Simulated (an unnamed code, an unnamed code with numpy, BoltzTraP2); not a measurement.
# Band extrema and thermoelectric coefficients of GeI2, part 2 of 2

Aim: where do the bands of GeI2 have their extrema, how heavy are electrons and holes, and what Seebeck coefficient follows?

unnamed code; DFT PBEsol, scalar-relativistic, plane waves, PAW.

So far. Step 5 (Band mesh and path): The path shows an indirect gap of 1.85 eV (valence top between H and A, conduction bottom at A). The least direct gap is 1.91 eV. Step 8 (Curvature at the band edges): The refined gap is 1.830 eV, 26 meV under the value on the ground-state mesh, which misses an extremum. Spin–orbit coupling is left out, and with these heavy atoms it can move the edges and change the masses.

The database entry behind the starting cell has ideal inner coordinates that were not refined, so it need not match the best structure at ambient conditions.

## 9. Boltzmann transport at constant relaxation time

The bands are interpolated by star functions and summed on a fine mesh. With rigid bands and one relaxation time τ, the Seebeck coefficient is free of τ and the conductivities scale with it.

This step: DFT PBEsol, scalar-relativistic, plane waves, PAW (unnamed code with numpy post-processing).

Numbers from this step:

```
hole density-of-states mass at 300 K     : 4.98 m_e, all valleys
electron density-of-states mass at 300 K : 0.377 m_e, all valleys; rough where light
gap used                                 : 1.830 eV
```

Rigid bands, constant relaxation time; rows that the mesh does not resolve are left out; y agrees with x. Transport, by row, the first 40 of 47 rows:

| T (K) | doping (cm^-3, + holes) | mu - E_VBM (eV) | S x (uV/K) | S z (uV/K) | sigma/tau x (1/(Ω m s)) | sigma/tau z (1/(Ω m s)) | kappa_e/tau x (W/(m K s)) | kappa_e/tau z (W/(m K s)) | S² sigma/tau x (W/(m K² s)) | S² sigma/tau z (W/(m K² s)) | R_H, B along z (cm³/C) | Lorenz number (1e-8 V²/K²) | conductivity mass (m_e) | minority/majority carriers | mean S with tau ~ 1/DOS (uV/K) |
| --- | --- | --- | --- | --- | --- | --- | --- | --- | --- | --- | --- | --- | --- | --- | --- |
| 300 | -1.00e21 | 2.279 | -29.1 | -61.2 | 5.73e19 | 1.32e19 | 3.93e14 | 8.89e13 | 4.85e10 | 4.93e10 | -0.00199 | 2.28 | 0.661 | 1.40e-39 | -11.1 |
| 300 | -3.00e20 | 2.12 | -44.3 | -59.9 | 2.38e19 | 2.29e18 | 1.77e14 | 2.38e13 | 4.66e10 | 8.22e9 | -0.0154 | 2.53 | 0.509 | 2.30e-36 | 2.5 |
| 300 | -1.00e20 | 1.999 | -65.1 | -51.8 | 1.00e19 | 1.20e18 | 7.10e13 | 8.09e12 | 4.25e10 | 3.21e9 | -0.0581 | 2.35 | 0.397 | 7.30e-34 | -16.8 |
| 300 | -3.00e19 | 1.909 | -114.3 | -105.8 | 3.53e18 | 4.72e17 | 2.26e13 | 2.82e12 | 4.61e10 | 5.29e9 | -0.204 | 2.13 | 0.337 | 7.90e-32 | -67 |
| 300 | -3.00e18 | 1.817 | -279.1 | -271.7 | 3.87e17 | 5.45e16 | 2.20e12 | 2.91e11 | 3.01e10 | 4.02e9 | -2.07 | 1.89 | 0.306 | 2.80e-29 | -220.6 |
| 300 | -1.00e18 | 1.786 | -370.7 | -363.1 | 1.30e17 | 1.84e16 | 7.29e11 | 9.71e10 | 1.79e10 | 2.43e9 | -6.21 | 1.86 | 0.304 | 2.80e-28 | -310.3 |
| 300 | -1.00e17 | 1.725 | -567.7 | -560 | 1.30e16 | 1.85e15 | 7.27e10 | 9.70e9 | 4.20e9 | 5.81e8 | -62.1 | 1.85 | 0.303 | 2.90e-26 | -506.3 |
| 300 | 1.00e17 | 0.2051 | 876.8 | 862.8 | 3.17e15 | 1.87e15 | 1.58e10 | 7.68e9 | 2.44e9 | 1.40e9 | 34 | 1.59 | 1.03 | 2.90e-26 | 851.7 |
| 300 | 1.00e18 | 0.1455 | 678.4 | 664.4 | 3.17e16 | 1.87e16 | 1.58e11 | 7.68e10 | 1.46e10 | 8.27e9 | 3.4 | 1.59 | 1.03 | 2.90e-28 | 653.3 |
| 300 | 3.00e18 | 0.1171 | 583.8 | 569.8 | 9.51e16 | 5.62e16 | 4.74e11 | 2.30e11 | 3.24e10 | 1.82e10 | 1.13 | 1.6 | 1.03 | 3.20e-29 | 558.7 |
| 300 | 1.00e19 | 0.0857 | 480.1 | 466.1 | 3.17e17 | 1.87e17 | 1.58e12 | 7.69e11 | 7.30e10 | 4.06e10 | 0.338 | 1.6 | 1.03 | 2.90e-30 | 455.1 |
| 300 | 3.00e19 | 0.0566 | 385.8 | 371.6 | 9.49e17 | 5.59e17 | 4.78e12 | 2.32e12 | 1.41e11 | 7.72e10 | 0.112 | 1.61 | 1.03 | 3.10e-31 | 360.9 |
| 300 | 1.00e20 | 0.0228 | 283.3 | 268.4 | 3.15e18 | 1.84e18 | 1.62e13 | 7.83e12 | 2.53e11 | 1.33e11 | 0.0326 | 1.65 | 1.04 | 2.50e-32 | 258.5 |
| 300 | 3.00e20 | -0.0132 | 192.7 | 175.8 | 9.33e18 | 5.33e18 | 5.13e13 | 2.44e13 | 3.46e11 | 1.65e11 | 0.00986 | 1.76 | 1.06 | 2.10e-33 | 167.5 |
| 300 | 1.00e21 | -0.0727 | 106.8 | 83.7 | 3.04e19 | 1.55e19 | 1.92e14 | 8.72e13 | 3.46e11 | 1.08e11 | 0.00165 | 2.06 | 1.11 | 6.30e-35 | 78.2 |
| 600 | -1.00e21 | 2.267 | -58.1 | -112.7 | 5.42e19 | 1.31e19 | 7.49e14 | 1.88e14 | 1.83e11 | 1.67e11 | -0.0023 | 2.31 | 0.696 | 6.20e-20 | -4.8 |
| 600 | -3.00e20 | 2.097 | -90.8 | -145.2 | 2.25e19 | 2.85e18 | 3.24e14 | 6.31e13 | 1.86e11 | 6.00e10 | -0.0151 | 2.47 | 0.53 | 5.60e-18 | -7.8 |
| 600 | -1.00e20 | 1.974 | -130 | -136.3 | 9.24e18 | 1.10e18 | 1.28e14 | 2.16e13 | 1.56e11 | 2.05e10 | -0.0564 | 2.35 | 0.431 | 1.80e-16 | -51.2 |
| 600 | -3.00e19 | 1.874 | -201.2 | -195.6 | 3.13e18 | 3.97e17 | 4.01e13 | 6.06e12 | 1.27e11 | 1.52e10 | -0.201 | 2.16 | 0.381 | 4.20e-15 | -126.9 |
| 600 | -1.00e19 | 1.803 | -284.2 | -276.6 | 1.09e18 | 1.42e17 | 1.34e13 | 1.97e12 | 8.81e10 | 1.08e10 | -0.611 | 2.07 | 0.364 | 4.90e-14 | -210.3 |
| 600 | -3.00e18 | 1.736 | -383.5 | -375.3 | 3.33e17 | 4.36e16 | 4.03e12 | 5.85e11 | 4.90e10 | 6.14e9 | -2.04 | 2.03 | 0.357 | 6.10e-13 | -309.4 |
| 600 | -1.00e18 | 1.677 | -476.9 | -468.6 | 1.12e17 | 1.46e16 | 1.34e12 | 1.94e11 | 2.54e10 | 3.22e9 | -6.14 | 2.02 | 0.356 | 5.60e-12 | -402.6 |
| 600 | -1.00e17 | 1.557 | -674.7 | -666.3 | 1.12e16 | 1.47e15 | 1.34e11 | 1.94e10 | 5.09e9 | 6.53e8 | -61.5 | 2.01 | 0.355 | 5.70e-10 | -600.4 |
| 600 | 1.00e17 | 0.4569 | 955.8 | 932 | 3.06e15 | 1.54e15 | 3.01e10 | 1.33e10 | 2.79e9 | 1.34e9 | 12.9 | 1.6 | 1.1 | 5.70e-10 | 923.8 |
| 600 | 1.00e18 | 0.3378 | 757.4 | 733.6 | 3.06e16 | 1.54e16 | 3.01e11 | 1.33e11 | 1.75e10 | 8.27e9 | 1.29 | 1.6 | 1.1 | 5.70e-12 | 725.4 |
| 600 | 3.00e18 | 0.2809 | 662.8 | 639 | 9.17e16 | 4.61e16 | 9.02e11 | 3.98e11 | 4.03e10 | 1.88e10 | 0.43 | 1.6 | 1.11 | 6.30e-13 | 630.8 |
| 600 | 1.00e19 | 0.2185 | 559.1 | 535.3 | 3.06e17 | 1.54e17 | 3.01e12 | 1.33e12 | 9.55e10 | 4.40e10 | 0.128 | 1.6 | 1.11 | 5.70e-14 | 527.1 |
| 600 | 3.00e19 | 0.1611 | 464.6 | 440.8 | 9.16e17 | 4.59e17 | 9.04e12 | 3.99e12 | 1.98e11 | 8.93e10 | 0.0418 | 1.6 | 1.11 | 6.20e-15 | 432.6 |
| 600 | 1.00e20 | 0.0967 | 361.5 | 337.6 | 3.05e18 | 1.52e18 | 3.03e13 | 1.34e13 | 3.99e11 | 1.73e11 | 0.0116 | 1.62 | 1.11 | 5.40e-16 | 329.6 |
| 600 | 3.00e20 | 0.0337 | 268.7 | 244.6 | 9.12e18 | 4.44e18 | 9.21e13 | 4.07e13 | 6.58e11 | 2.65e11 | 0.00296 | 1.65 | 1.12 | 5.30e-17 | 237.1 |
| 600 | 1.00e21 | -0.0504 | 171.5 | 148.8 | 3.01e19 | 1.35e19 | 3.16e14 | 1.41e14 | 8.85e11 | 3.00e11 | -7.34e-5 | 1.75 | 1.15 | 3.10e-18 | 142.4 |
| 900 | -1.00e21 | 2.243 | -91.6 | -157.4 | 5.10e19 | 1.33e19 | 1.11e15 | 3.01e14 | 4.29e11 | 3.30e11 | -0.00259 | 2.44 | 0.733 | 3.20e-13 | -5.2 |
| 900 | -3.00e20 | 2.062 | -134.3 | -210.6 | 2.06e19 | 3.30e18 | 4.35e14 | 1.04e14 | 3.71e11 | 1.47e11 | -0.015 | 2.43 | 0.57 | 1.10e-11 | -32.1 |
| 900 | -1.00e20 | 1.93 | -189.6 | -240.4 | 8.15e18 | 1.13e18 | 1.68e14 | 3.99e13 | 2.93e11 | 6.51e10 | -0.0546 | 2.39 | 0.485 | 1.80e-10 | -91.2 |
| 900 | -3.00e19 | 1.812 | -272.3 | -307.1 | 2.68e18 | 3.62e17 | 5.33e13 | 1.23e13 | 1.99e11 | 3.41e10 | -0.194 | 2.31 | 0.444 | 2.80e-9 | -178 |
| 900 | -1.00e19 | 1.719 | -359.8 | -389.6 | 9.21e17 | 1.24e17 | 1.81e13 | 4.11e12 | 1.19e11 | 1.88e10 | -0.593 | 2.27 | 0.43 | 2.80e-8 | -266.8 |
| 900 | -3.00e18 | 1.622 | -460.9 | -488.9 | 2.80e17 | 3.77e16 | 5.45e12 | 1.23e12 | 5.94e10 | 9.01e9 | -1.99 | 2.26 | 0.425 | 3.20e-7 | -368.3 |
| 900 | -1.00e18 | 1.536 | -554.8 | -582.2 | 9.35e16 | 1.26e16 | 1.82e12 | 4.11e11 | 2.88e10 | 4.27e9 | -5.98 | 2.25 | 0.424 | 2.90e-6 | -462.4 |
| 900 | -1.00e17 | 1.357 | -752.6 | -779.3 | 9.36e15 | 1.26e15 | 1.87e11 | 4.33e10 | 5.30e9 | 7.67e8 | -59.8 | 2.32 | 0.423 | 2.90e-4 | -660.4 |
| 900 | 1.00e17 | 0.7265 | 993.3 | 975.1 | 2.96e15 | 1.34e15 | 5.20e10 | 1.85e10 | 2.92e9 | 1.27e9 | -3.84 | 1.87 | 1.16 | 2.90e-4 | 928.9 |

Mean of the diagonal. Seebeck coefficient against p-type doping:

| p-type doping (cm^-3) | 300 K (μV/K) | 600 K (μV/K) | 900 K (μV/K) |
| --- | --- | --- | --- |
| 1.0e17 | 872 | 948 | 987 |
| 1.0e18 | 674 | 750 | 790 |
| 3.0e18 | 579 | 655 | 696 |
| 1.0e19 | 475 | 551 | 592 |
| 3.0e19 | 381 | 457 | 498 |
| 1.0e20 | 278 | 354 | 394 |
| 3.0e20 | 187 | 261 | 300 |
| 1.0e21 | 99.1 | 164 | 199 |

The density of states has structure finer than the step of the table below, so its rows give means over 0.2 eV, whole bins alone (the curve runs from -1.5 to 3.32 eV). Peaks (eV: height): -1.26: 6.30, -0.60: 3.02, 3.02: 4.81, 3.24: 5.39.

Density of states against energy, zero at the valence-band maximum; means over each step:

| energy (eV) | density of states (states/eV/cell) |
| --- | --- |
| -1.4 | 5.08 |
| -1.2 | 4.90 |
| -1.0 | 3.17 |
| -0.8 | 1.10 |
| -0.6 | 2.54 |
| -0.4 | 2.40 |
| -0.2 | 2.48 |
| 0.0 | 0.714 |
| 0.2 | 0 |
| 0.4 | 0 |
| 0.6 | 0 |
| 0.8 | 0 |
| 1.0 | 0 |
| 1.2 | 0 |
| 1.4 | 0 |
| 1.6 | 0 |
| 1.8 | 0.0104 |
| 2.0 | 0.117 |
| 2.2 | 0.458 |
| 2.4 | 0.966 |
| 2.6 | 2.51 |
| 2.8 | 3.45 |
| 3.0 | 4.27 |
| 3.2 | 4.49 |

Settings: bands on 18×18×8 points, 1513 star functions (5 a point), sums on 90×90×48; no shift of the gap.

The thermal density-of-states mass of electrons, 0.38 mₑ, agrees with 0.36 mₑ from the curvature and the valley count.

## 10. BoltzTraP2

BoltzTraP2 reads the same dense bands, as an independent check.

This step: DFT PBEsol, scalar-relativistic, plane waves, PAW; rigid bands, constant relaxation time (BoltzTraP2 26.3.1).

Started as:

```console
$ btp2 -vv -n 2 interpolate -m 3 -e -0.1 -E 0.1 boltztrap.boltztrap
$ btp2 -vv -n 2 integrate interpolation.bt2 300:801:250
```

The job ended after 3.7 s (2 threads of Arm Neoverse V2, shared host; peak memory 0.63 GiB).

Resolved: 1.6 or more steps of the interpolation mesh to the thermal or Fermi wavevector, and some 400 points in the thermal shell; interpolated between the rows of .condtens and .halltens to the stated doping; y agrees with x. Transport, by row:

| T (K) | doping (cm^-3, + holes) | mu - E_VBM (eV) | S x (uV/K) | S z (uV/K) | sigma/tau x (1/(Ω m s)) | sigma/tau z (1/(Ω m s)) | kappa_e/tau x (W/(m K s)) | kappa_e/tau z (W/(m K s)) | R_H xyz, B along z (cm³/C) | resolved by the mesh |
| --- | --- | --- | --- | --- | --- | --- | --- | --- | --- | --- |
| 300 | -1.00e21 | 2.28 | -38.7 | -60.5 | 5.70e19 | 1.33e19 | 4.03e14 | 8.88e13 | -0.00183 | no |
| 300 | -3.00e20 | 2.12 | -39.2 | -61.8 | 2.42e19 | 2.29e18 | 1.75e14 | 2.35e13 | -0.0155 | no |
| 300 | -1.00e20 | 1.998 | -48.8 | -49.2 | 1.03e19 | 1.21e18 | 6.95e13 | 7.98e12 | -0.0572 | no |
| 300 | -3.00e19 | 1.911 | -118.5 | -107.4 | 3.40e18 | 4.84e17 | 2.52e13 | 2.85e12 | -0.211 | no |
| 300 | -1.00e19 | 1.86 | -181 | -181.6 | 1.33e18 | 1.77e17 | 7.26e12 | 9.99e11 | -0.589 | no |
| 300 | -1.00e18 | 1.788 | -396.1 | -354.9 | 1.20e17 | 1.89e16 | 5.10e11 | 1.15e11 | -6.69 | no |
| 300 | 1.00e18 | 0.1459 | 677.3 | 662.7 | 3.15e16 | 1.89e16 | 1.60e11 | 7.72e10 | 3.47 | yes |
| 300 | 1.00e19 | 0.086 | 479.1 | 464.4 | 3.14e17 | 1.88e17 | 1.61e12 | 7.76e11 | 0.345 | yes |
| 300 | 3.00e19 | 0.0568 | 384.9 | 369.9 | 9.42e17 | 5.63e17 | 4.85e12 | 2.34e12 | 0.114 | yes |
| 300 | 1.00e20 | 0.0231 | 282.8 | 266.7 | 3.13e18 | 1.86e18 | 1.64e13 | 7.90e12 | 0.0332 | yes |
| 300 | 3.00e20 | -0.0132 | 192.9 | 174.3 | 9.27e18 | 5.36e18 | 5.15e13 | 2.46e13 | 0.00999 | yes |
| 300 | 1.00e21 | -0.0729 | 107.1 | 82.7 | 3.04e19 | 1.54e19 | 1.91e14 | 8.77e13 | 0.00163 | no |
| 550 | -1.00e21 | 2.27 | -53.5 | -104.2 | 5.51e19 | 1.32e19 | 6.82e14 | 1.70e14 | -0.00221 | yes |
| 550 | -3.00e20 | 2.102 | -84.7 | -133.5 | 2.28e19 | 2.76e18 | 3.00e14 | 5.63e13 | -0.0152 | no |
| 550 | -1.00e20 | 1.98 | -117.6 | -118.1 | 9.41e18 | 1.12e18 | 1.20e14 | 1.87e13 | -0.0567 | no |
| 550 | -3.00e19 | 1.883 | -189 | -179.6 | 3.23e18 | 4.14e17 | 3.72e13 | 5.23e12 | -0.199 | no |
| 550 | -1.00e19 | 1.816 | -271.5 | -260.8 | 1.13e18 | 1.49e17 | 1.23e13 | 1.72e12 | -0.606 | no |
| 550 | -1.00e18 | 1.699 | -466.5 | -451.4 | 1.14e17 | 1.55e16 | 1.18e12 | 1.73e11 | -6.16 | no |
| 550 | 1.00e18 | 0.3044 | 747.8 | 723.2 | 3.06e16 | 1.59e16 | 2.81e11 | 1.25e11 | 1.65 | yes |
| 550 | 1.00e19 | 0.195 | 549.5 | 524.9 | 3.06e17 | 1.58e17 | 2.82e12 | 1.26e12 | 0.163 | yes |
| 550 | 3.00e19 | 0.1423 | 455 | 430.4 | 9.18e17 | 4.74e17 | 8.49e12 | 3.77e12 | 0.0535 | yes |
| 550 | 1.00e20 | 0.083 | 352.1 | 327.2 | 3.05e18 | 1.56e18 | 2.85e13 | 1.27e13 | 0.015 | yes |
| 550 | 3.00e20 | 0.0245 | 259.6 | 234.5 | 9.13e18 | 4.56e18 | 8.68e13 | 3.87e13 | 0.00404 | yes |
| 550 | 1.00e21 | -0.0552 | 163.6 | 139.7 | 3.02e19 | 1.38e19 | 3.01e14 | 1.35e14 | 1.84e-4 | no |
| 800 | -1.00e21 | 2.252 | -80 | -143.1 | 5.22e19 | 1.33e19 | 9.96e14 | 2.64e14 | -0.00249 | yes |
| 800 | -3.00e20 | 2.075 | -120.8 | -190.5 | 2.12e19 | 3.17e18 | 3.98e14 | 9.03e13 | -0.015 | no |
| 800 | -1.00e20 | 1.947 | -170.5 | -206.7 | 8.52e18 | 1.12e18 | 1.56e14 | 3.42e13 | -0.0551 | no |
| 800 | -3.00e19 | 1.836 | -250.6 | -269.3 | 2.84e18 | 3.71e17 | 4.92e13 | 1.02e13 | -0.195 | yes |
| 800 | -1.00e19 | 1.751 | -337.4 | -350.8 | 9.78e17 | 1.29e17 | 1.66e13 | 3.39e12 | -0.596 | yes |
| 800 | -1.00e18 | 1.587 | -532.3 | -542.8 | 9.93e16 | 1.32e16 | 1.65e12 | 3.36e11 | -6.02 | yes |
| 800 | 1.00e18 | 0.4765 | 786.7 | 764.6 | 2.99e16 | 1.40e16 | 3.54e11 | 1.58e11 | 0.133 | yes |
| 800 | 1.00e19 | 0.3175 | 588.3 | 566.2 | 2.99e17 | 1.40e17 | 3.55e12 | 1.59e12 | 0.0123 | yes |
| 800 | 3.00e19 | 0.2412 | 493.8 | 471.7 | 8.97e17 | 4.18e17 | 1.06e13 | 4.76e12 | 0.00333 | yes |
| 800 | 1.00e20 | 0.1563 | 390.3 | 368.5 | 2.99e18 | 1.38e18 | 3.55e13 | 1.59e13 | 1.88e-4 | yes |
| 800 | 3.00e20 | 0.0749 | 296.6 | 275.4 | 8.93e18 | 4.07e18 | 1.07e14 | 4.80e13 | -6.83e-4 | yes |
| 800 | 1.00e21 | -0.0278 | 196 | 177.7 | 2.95e19 | 1.27e19 | 3.61e14 | 1.61e14 | -9.74e-4 | yes |

Where its mesh resolves the carriers it lies within 2 µV/K of the own sums, in the mean over directions.

## 11. Outcome

| Item | Value |
| --- | --- |
| gap | 1.830 eV, indirect |
| valence-band maximum | k = (0, 0.15, -0.3) |
| conduction-band minimum | A |
| electron masses (mₑ) | 0.192, 0.192, 1.24 |
| hole masses (mₑ) | 0.326, 1.44, 6.56 |
| hole valleys | 6 |
| Seebeck coefficient at 300 K, p-type 1e19 cm⁻³ (x, y, z) | 480, 480, 466 µV/K |

GeI2 has an indirect gap of 1.83 eV at this level, from k = (0, 0.15, -0.3) to A, with conductivity masses of 0.27 mₑ (from the curvature) for electrons and 0.77 mₑ for holes. The conduction valley is strongly anisotropic: its heaviest mass is 6.5 times its lightest. At 1e20 cm⁻³ and 300 K the power factor over τ is larger for holes, by a factor of 7.2; equal relaxation times are assumed, which favours heavy bands. BoltzTraP2 and the finer own interpolation differ by 1 µV/K in the median over 5 shared points, 1 at most. Between 1e17 and 1e18 cm⁻³ the Seebeck coefficient of holes falls by 198 µV/K, the (k/e) ln 10 = 198 µV/K a decade of a non-degenerate gas. Semilocal functionals usually give gaps that are too small, and light masses that are too light along with them. Spin–orbit coupling is left out, which can shift and split bands of the heavier elements. If the crystal is layered, the relaxed spacing and all that follows from it lack the dispersion forces that bind the layers.

[Launcher and loader lines and one remark on files are left out of these logs.]

[Logs are printed without paths, hosts, clocks, repeated set-up lines and the standing remarks that a program may print on its own settings, such as how far it seeks lower states.]

[Hosts, paths, dates, database ids (printed as entryN), source tags and the programs' standing remarks are cut or masked in the printed files.]
